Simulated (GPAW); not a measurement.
# ZnO (zincite): what the settings do to the optical spectrum, part 2 of 2

Aim: to see which settings the spectrum of ZnO (zincite) depends on, and what each costs.

GPAW 26.7.0; DFT, PBE, plane-wave PAW (GPAW data sets), scalar-relativistic, RPA, optical limit.

So far, electronic dielectric constant ε∞, mean over x, y and z (by symmetry where fewer were run): step 4 (dielectric function, RPA) 5.33.

**7. Scissors of 0.75 eV**

A scissors shift moves all empty bands up rigidly, as a cheap stand-in for the quasiparticle correction.

Input file df.py:

```python
from gpaw.response.df import DielectricFunction

df = DielectricFunction('full.gpw', frequencies={'type': 'nonlinear', 'domega0': 0.03, 'omega2': 8},
                        ecut=70,
                        eta=0.12,
                        nbands=46,
                        eshift=0.75,
                        txt='df.txt')
for direction in ['x', 'z']:
    df.get_dielectric_function(xc='RPA', direction=direction, filename=f'df_{direction}.csv')
```

Started as:

```bash
> OMP_NUM_THREADS=1 python df.py
```

Numbers of over 12 decimals in the logs are rounded to 6 here.

Log:

```text
Using integrator: PointIntegrator
NonLinearFrequencyDescriptor(from 0.000 to 57.067 eV, 482 points)
Nonperiodic BCs:  [False False False]
Using integrator: PointIntegrator
NonLinearFrequencyDescriptor(from 0.000 to 57.067 eV, 482 points)
Nonperiodic BCs:  [False False False]

Calculating chi0 body with:
    Ground state adapter containing:
    Number of spins: 1
    Number of kpoints: 1008
    Number of irreducible kpoints: 112
    Number of completely occupied states: 18
    Number of partially occupied states: 18

    Linear response parametrization:
    q_c: [0.0, 0.0, 0.0]
[...]
Calculating chi0 optical extensions with:
    Ground state adapter containing:
    Number of spins: 1
    Number of kpoints: 1008
    Number of irreducible kpoints: 112
    Number of completely occupied states: 18
    Number of partially occupied states: 18

    Linear response parametrization:
    Number of frequency points: 482
    Planewave cutoff: 70.0
    Number of bands: 46
    Number of planewaves: 67
    Broadening (eta): 0.12
Integrating chi0 head and wings.

Symmetries of q_c:
    Direct symmetries (Uq -> q): 6
    Indirect symmetries (TUq -> q): 6
In total 12 allowed symmetries.

112 groups of equivalent kpoints. 88.888889% reduction.

Integral kind: spectral function wings
```

Wall time 28 s (1 thread of Arm Neoverse V2, shared host); peak memory 0.35 GiB.

Read-outs, printed or worked out from the files:

```
electronic dielectric constant ε∞, mean over x, y and z (by symmetry where fewer were run) : 4.525
main peak of Im epsilon, first axis                                                        : 11.08 eV
```

The Im ε, E ∥ x has structure finer than the step of the table below, so its rows give means over 0.5 eV, whole bins alone (the curve runs from 0 to 14.0 eV). Peaks (eV: height): base run 1.38: 2.43, 1.80: 2.47, 2.66: 2.28, 6.02: 2.69, 7.21: 2.79, 10.31: 4.16, 11.94: 3.29; scissors of 0.75 eV 2.13: 2.44, 2.55: 2.48, 3.38: 2.28, 4.24: 2.00, 7.91: 2.79, 11.10: 4.15, 12.67: 3.30.

The runs together, line E ∥ x. Table of Im ε, E ∥ x by photon energy; means over each step:

```
photon energy (eV)  base run  scissors of 0.75 eV
               0.5     0.541               0.0410
               1.0      1.12                0.164
               1.5      1.82                 1.17
               2.0      1.54                 1.47
               2.5      1.96                 1.76
               3.0      1.15                 1.48
               3.5      1.82                 1.66
               4.0      1.33                 1.53
               4.5      1.64                 1.52
               5.0      1.72                 1.48
               5.5      1.59                 1.69
               6.0      2.52                 1.68
               6.5      2.39                 2.06
               7.0      2.69                 2.42
               7.5      2.24                 2.59
               8.0      2.11                 2.59
               8.5      1.93                 2.14
               9.0      2.18                 1.96
               9.5      2.70                 2.05
              10.0      3.58                 2.39
              10.5      3.89                 3.07
              11.0      3.69                 3.97
              11.5      2.98                 3.82
              12.0      3.17                 3.29
              12.5      2.96                 3.06
              13.0      2.89                 3.00
              13.5      2.85                 2.99
```

ε∞ goes from 5.33 to 4.53, at about the same cost with the bands' step included (this step alone took 28 s, against 28 s).

**8. Scissors of 1 eV**

Edit df.py of step 7 so:

```diff
@@ -6,3 +6,3 @@
                         nbands=46,
-                        eshift=0.75,
+                        eshift=1,
                         txt='df.txt')
```

Started as:

```bash
> OMP_NUM_THREADS=1 python df.py
```

Log:

```text
Using integrator: PointIntegrator
NonLinearFrequencyDescriptor(from 0.000 to 57.067 eV, 482 points)
Nonperiodic BCs:  [False False False]
Using integrator: PointIntegrator
NonLinearFrequencyDescriptor(from 0.000 to 57.067 eV, 482 points)
Nonperiodic BCs:  [False False False]

Calculating chi0 body with:
    Ground state adapter containing:
    Number of spins: 1
    Number of kpoints: 1008
    Number of irreducible kpoints: 112
    Number of completely occupied states: 18
    Number of partially occupied states: 18

    Linear response parametrization:
    q_c: [0.0, 0.0, 0.0]
[...]
Calculating chi0 optical extensions with:
    Ground state adapter containing:
    Number of spins: 1
    Number of kpoints: 1008
    Number of irreducible kpoints: 112
    Number of completely occupied states: 18
    Number of partially occupied states: 18

    Linear response parametrization:
    Number of frequency points: 482
    Planewave cutoff: 70.0
    Number of bands: 46
    Number of planewaves: 67
    Broadening (eta): 0.12
Integrating chi0 head and wings.

Symmetries of q_c:
    Direct symmetries (Uq -> q): 6
    Indirect symmetries (TUq -> q): 6
In total 12 allowed symmetries.

112 groups of equivalent kpoints. 88.888889% reduction.

Integral kind: spectral function wings
```

The job ended after 28 s (1 thread; peak memory 0.34 GiB).

Numbers from this step:

| Quantity | Value |
| --- | --- |
| electronic dielectric constant ε∞, mean over x, y and z (by symmetry where fewer were run) | 4.351 |
| main peak of Im epsilon, first axis | 11.33 eV |

The Im ε, E ∥ x has structure finer than the step of the table below, so its rows give means over 0.25 eV, whole bins alone (the curve runs from 0 to 14.0 eV). Peaks (eV: height): base run 1.382: 2.43, 1.804: 2.47, 2.663: 2.28, 6.021: 2.69, 7.210: 2.79, 10.306: 4.16, 11.944: 3.29; scissors of 1 eV 2.394: 2.43, 2.780: 2.48, 3.636: 2.28, 7.041: 2.71, 8.208: 2.79, 11.328: 4.16, 12.916: 3.30.

The runs together, line E ∥ x. The Im ε, E ∥ x by photon energy; means over each step:

```
photon energy (eV)  base run  scissors of 1 eV
              0.25    0.0980            0.0126
              0.50     0.381            0.0272
              0.75      1.53            0.0470
              1.00     0.851            0.0795
              1.25      1.49             0.150
              1.50      1.76             0.420
              1.75      2.04              1.55
              2.00      1.28             0.879
              2.25      1.40              1.51
              2.50      2.09              1.77
              2.75      1.77              2.06
              3.00     0.911              1.30
              3.25      1.60              1.41
              3.50      1.93              2.11
              3.75      1.49              1.77
              4.00      1.27             0.924
              4.25      1.46              1.61
              4.50      1.65              1.93
              4.75      1.68              1.50
              5.00      1.75              1.28
              5.25      1.70              1.47
              5.50      1.48              1.65
              5.75      2.06              1.68
              6.00      2.64              1.76
              6.25      2.38              1.70
              6.50      2.35              1.49
              6.75      2.59              2.06
              7.00      2.73              2.65
              7.25      2.66              2.38
              7.50      2.19              2.36
              7.75      2.09              2.60
              8.00      2.21              2.73
              8.25      1.85              2.67
              8.50      1.99              2.20
              8.75      2.01              2.09
              9.00      2.17              2.21
              9.25      2.38              1.86
              9.50      2.67              1.99
              9.75      3.07              2.01
             10.00      3.57              2.18
             10.25      4.06              2.39
             10.50      3.84              2.69
             10.75      3.85              3.07
             11.00      3.72              3.58
             11.25      3.27              4.06
             11.50      2.91              3.86
             11.75      3.06              3.86
             12.00      3.22              3.73
             12.25      3.00              3.28
             12.50      2.93              2.92
             12.75      3.01              3.06
             13.00      2.90              3.21
             13.25      2.76              3.01
             13.50      2.81              2.94
             13.75      3.06              3.01
```

ε∞ goes from 5.33 to 4.35, at about the same cost with the bands' step included (this step alone took 28 s, against 28 s).

**9. Scissors of 1.5 eV**

Edit df.py of step 8 so:

```diff
@@ -6,3 +6,3 @@
                         nbands=46,
-                        eshift=1,
+                        eshift=1.5,
                         txt='df.txt')
```

Started as:

```bash
> OMP_NUM_THREADS=1 python df.py
```

Log:

```text
Using integrator: PointIntegrator
NonLinearFrequencyDescriptor(from 0.000 to 57.067 eV, 482 points)
Nonperiodic BCs:  [False False False]
Using integrator: PointIntegrator
NonLinearFrequencyDescriptor(from 0.000 to 57.067 eV, 482 points)
Nonperiodic BCs:  [False False False]

Calculating chi0 body with:
    Ground state adapter containing:
    Number of spins: 1
    Number of kpoints: 1008
    Number of irreducible kpoints: 112
    Number of completely occupied states: 18
    Number of partially occupied states: 18

    Linear response parametrization:
    q_c: [0.0, 0.0, 0.0]
[...]
Calculating chi0 optical extensions with:
    Ground state adapter containing:
    Number of spins: 1
    Number of kpoints: 1008
    Number of irreducible kpoints: 112
    Number of completely occupied states: 18
    Number of partially occupied states: 18

    Linear response parametrization:
    Number of frequency points: 482
    Planewave cutoff: 70.0
    Number of bands: 46
    Number of planewaves: 67
    Broadening (eta): 0.12
Integrating chi0 head and wings.

Symmetries of q_c:
    Direct symmetries (Uq -> q): 6
    Indirect symmetries (TUq -> q): 6
In total 12 allowed symmetries.

112 groups of equivalent kpoints. 88.888889% reduction.

Integral kind: spectral function wings
```

Run time: 28 s. Hardware: 1 thread; peak memory 0.34 GiB.

Read-outs, printed or worked out from the files:

```
electronic dielectric constant ε∞, mean over x, y and z (by symmetry where fewer were run) : 4.071
main peak of Im epsilon, first axis                                                        : 11.83 eV
```

The Im ε, E ∥ x has structure finer than the step of the table below, so its rows give means over 0.5 eV, whole bins alone (the curve runs from 0 to 14.0 eV). Peaks (eV: height): base run 1.38: 2.43, 1.80: 2.47, 2.66: 2.28, 6.02: 2.69, 7.21: 2.79, 10.31: 4.16, 11.94: 3.29; scissors of 1.5 eV 2.90: 2.42, 3.30: 2.47, 4.16: 2.29, 7.55: 2.70, 8.70: 2.80, 11.87: 4.14, 13.43: 3.30.

The runs together, line E ∥ x. Table of Im ε, E ∥ x by photon energy; means over each step:

```
photon energy (eV)  base run  scissors of 1.5 eV
               0.5     0.541              0.0155
               1.0      1.12              0.0378
               1.5      1.82              0.0906
               2.0      1.54               0.586
               2.5      1.96                1.15
               3.0      1.15                1.83
               3.5      1.82                1.55
               4.0      1.33                1.97
               4.5      1.64                1.16
               5.0      1.72                1.83
               5.5      1.59                1.34
               6.0      2.52                1.65
               6.5      2.39                1.73
               7.0      2.69                1.60
               7.5      2.24                2.53
               8.0      2.11                2.40
               8.5      1.93                2.70
               9.0      2.18                2.25
               9.5      2.70                2.11
              10.0      3.58                1.94
              10.5      3.89                2.19
              11.0      3.69                2.70
              11.5      2.98                3.59
              12.0      3.17                3.90
              12.5      2.96                3.70
              13.0      2.89                2.99
              13.5      2.85                3.18
```

ε∞ goes from 5.33 to 4.07, at about the same cost with the bands' step included (this step alone took 28 s, against 28 s).

**10. Cost and result**

Times include the step that made the bands; memory is that of the last step alone.

Times are for 1 thread of Arm Neoverse V2, shared host. The runs compared:

```
no.                       run  electronic dielectric constant ε∞, mean over x, y and z (by symmetry where fewer were run)   time  memory (GiB)
  1  dielectric function, RPA                                                                                        5.33  4 min          0.34
  2       scissors of 0.25 eV                                                                                       4.991  4 min          0.34
  3        scissors of 0.5 eV                                                                                       4.732  4 min          0.34
  4       scissors of 0.75 eV                                                                                       4.525  4 min          0.35
  5          scissors of 1 eV                                                                                       4.351  4 min          0.34
  6        scissors of 1.5 eV                                                                                       4.071  4 min          0.34
```

**11. Outcome**

```json
{"electronic dielectric constant ε∞, mean over x, y and z (by symmetry where fewer were run) (RPA)": "5.33"}
```

ε∞ moves most in “scissors of 1.5 eV” (-24 %), “scissors of 1 eV” (-18 %) and “scissors of 0.75 eV” (-15 %). On the mesh the gap is 0.78 eV and the least direct gap 0.78 eV. Across the runs of step 10 the electronic dielectric constant ε∞, mean over x, y and z (by symmetry where fewer were run) runs from 4.07 (scissors of 1.5 eV) to 5.33 (dielectric function, RPA). Excitons and phonon-assisted transitions are missing; PBE gaps are as a rule too small, which pulls the onset down and ε∞ up. In this version of GPAW the matrix elements of the optical limit are incomplete, which can lower ε − 1 by up to a tenth where first-row anions or d states rule, and shift it by more in d metals. In the base run the sum runs over mesh points 0.19 Å⁻¹ apart with no interpolation, so peaks are partly noise of the mesh; over so small a direct gap single mesh points weigh heavily, so ε∞, n and their changes from run to run can be far off.

[Machine, clock and banner lines and Python warnings are left out of the logs.]

[Logs are printed without paths, hosts, clocks, repeated set-up lines and the standing remarks that a program may print on its own settings, such as how far it seeks lower states.]

[Hosts, paths, dates, database ids (printed as entryN), source tags and the programs' standing remarks are cut or masked in the printed files.]
